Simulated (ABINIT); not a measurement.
Two runs on MgO2 (R-3m).

```
Mg O
1.0
     1.60476    0.92651    3.49398
    -1.60476    0.92651    3.49398
     0.00000   -1.85302    3.49398
Mg O
1 2
Cartesian
  0.0000 0.0000 0.0000
  0.0000 0.0000 4.4945
  0.0000 0.0000 5.9874
```

The cell and positions are those that the Materials Project relaxed with its own functionals (PBE, PBE+U or r2SCAN), kept fixed.

The first (ABINIT, G0W0 on LDA, norm-conserving files, 4×4×4 mesh, 34 bands, screening to 108.8 eV, Godby-Needs plasmon pole) moved the gap on the mesh from 2.14 eV to 5.04 eV.

What gap does the second give (ABINIT, QSGW on LDA, norm-conserving files, 4×4×4 mesh, 34 bands, screening to 108.8 eV, Godby-Needs plasmon pole, carried to self-consistency)?

6.85 eV, that is +1.81 eV from the first. Updating levels and orbitals weakens the screening, and without vertex terms the gap overshoots.

The 4×4×4 mesh is coarse for this cell, which bears on the long-range parts of exchange and screening.

In the updated screening the q = 0 part is built from Kohn-Sham bands under a rigid shift, the other q from the quasiparticle levels.

Measured cost of this study's runs, whether or not they are used above (ABINIT, LDA, MgO2, 3 atoms, cutoff 38 Ha), all on 8 MPI ranks of Arm Neoverse V1, shared host:

| run | k-mesh | bands | screening cutoff | frequencies | runs | wall time |
| --- | --- | --- | --- | --- | --- | --- |
| SCF | 8×8×8 | – | – | – | 1 | 20 s |
| states at fixed density | 4×4×4 | 38 | – | – | 1 | 5.7 s |
| screening | 4×4×4 | 34 | 4 Ha | plasmon pole | 1 | 6.9 s |
| G0W0 self-energy | 4×4×4 | 34 | 4 Ha | plasmon pole | 1 | 2.7 s |
| QSGW self-energy, one cycle | 4×4×4 | 34 | 4 Ha | plasmon pole | 5 | 44 to 45 s each |
| screening, one cycle | 4×4×4 | 34 | 4 Ha | plasmon pole | 8 | 2.5 to 6.7 s each |

Each time is that of one step. Some steps read the files of earlier runs, which need not all be listed here.

[Paths, hosts, dates, memory and timing lines, banners, echoed tables and standing remarks are left out of the program output.]

[Logs are printed without paths, hosts, clocks, repeated set-up lines and the standing remarks that a program may print on its own settings, such as how far it seeks lower states.]

[Runs of the session that timed out or met a known fault of the program may be left out.]

[Hosts, paths, dates, database ids (printed as entryN), source tags and the programs' standing remarks are cut or masked in the printed files.]

[G0W0 gaps are taken among the corrected bands and points alone; a level outside them can change the order at an edge.]

[Where the unnamed code stands beside ABINIT at settings called matched, ABINIT's density can come from a denser mesh and the files from another edition; pairs whose starting gaps differed by over 0.03 eV were left out, so agreement reads better than it is.]
